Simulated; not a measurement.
**TbPb3: unfolded bands**

It takes space group Pm-3m (No. 221, cubic). The conventional cell has a = 4.810 Å, b = 4.810 Å, c = 4.810 Å, α = 90.00°, β = 90.00°, γ = 90.00°. Nearest to Pb lie 8 Pb at 3.40 Å and 4 Tb at 3.40 Å. Nearest to Tb lie 12 Pb at 3.40 Å. Farther neighbours are not listed.

```xyz
4
Lattice="4.8100 0.0000 0.0000 0.0000 4.8100 0.0000 0.0000 0.0000 4.8100" Properties=species:S:1:pos:R:3 pbc="T T T"
Pb    2.4050    2.4050    0.0000
Pb    2.4050    0.0000    2.4050
Pb    0.0000    2.4050    2.4050
Tb    0.0000    0.0000    0.0000
```

```
method                                                                                                  : DFT, LDA+U, plane-wave PAW, default files, scalar-relativistic (and 1 further level or step)
program                                                                                                 : unnamed code
settings of one run                                                                                     : cutoff 420 eV, 8×8×8 k-mesh, Fermi-Dirac occupations, smearing width 0.05 eV, collinear spin, photon energies (21.2, 40.8, 1486.7, 8047.8) eV, gaussian fwhm 0.1 eV, lorentzian fwhm at zero 0.1 eV, lorentzian slope 0.03 eV per eV, sample temperature 20 K, light linear, analyser angle 10 deg from the beam (unpolarised) or the polarisation (linear), emission gaussian fwhm 0.3 eV, DOS k mesh 10×10×10, DOS method tetrahedron, spectral half width 0.15 eV, supercell matrix ([-1, 1, 1], [1, -1, 1], [1, 1, -1]), primitive lattice ([0.0, 2.405, 2.405], [2.405, 0.0, 2.405], [2.405, 2.405, 0.0]) Å, paw, starting moments 0 0 0 6 μB
cost                                                                                                    : 2 runs, 1.8 min in all on 4 threads of AMD EPYC 9R14 (Zen 4), shared host (the runs of this entry)
notes                                                                                                   : In doubt: a part-filled 4f shell, where there is one, can sit in one of many states, so energies may not be the lowest and differences between runs may mislead; derivatives with an open 4f shell can jump between states, which bears on forces and vibrations. The run is spin-polarised, with a total moment of 6.13 μB a cell (absolute 6.21). The program’s warnings: filled band counts differ across k points, given moment on shells and open shell order search. At 1486.7 eV the valence spectrum has its highest listed peaks within 13 eV at 5.0 eV (Tb 4f), 8.4 eV (Tb 4f) and 9.4 eV (Tb 4f), and the deeper Pb 5d line at 16.9 eV is higher still (without the spin–orbit splitting that a measurement shows). Band theory can’t give the multiplets or the screened and unscreened peaks that open f shells show in photoemission, so the f part is a rough guide. Spin–orbit coupling is left out, which matters for the heavy atoms here.
least gap of the main run, on its meshes and path                                                       : under 0.05 eV or none
weight of the stored levels near the edges (6 eV each way at most) held by levels of under half a state : 85 %, in 21.8 levels a point
strongest listed peak within 13 eV of the zero, at 1486.7 eV                                            : 9.4 eV binding, mostly Tb 4f
strongest listed peak within 13 eV of the zero, at 21.2 eV                                              : 2.4 eV binding, mostly Pb 6p
Tb 4f centre of the filled part                                                                         : -8.73 eV (8.0 states an atom)
```

In TbPb3, 3 % of the unfolded weight of the stored levels near the edges (6 eV each way at most) lies in levels of weight 0.8 or more, which follow one band of the small cell, and 85 % in levels under 0.5; close or degenerate levels can share a band's weight without a visible splitting, and the cell has no clear gap on its mesh. At 21.2 eV the valence spectrum has its highest listed peaks within 10.8 eV at 0.1 eV (Pb 6p), 1.1 eV (Pb 6p), 1.8 eV (Pb 6p), 2.4 eV (Pb 6p) and 9.4 eV (Tb 4f).

[Logs are printed without paths, hosts, clocks, repeated set-up lines and the standing remarks that a program may print on its own settings, such as how far it seeks lower states.]

[Hosts, paths, dates, database ids (printed as entryN), source tags and the programs' standing remarks are cut or masked in the printed files.]

[Maps of the electrostatic potential energy from the program leave out the sawtooth potential of an applied field or a dipole correction, so their vacuum need not be flat; work functions include it.]
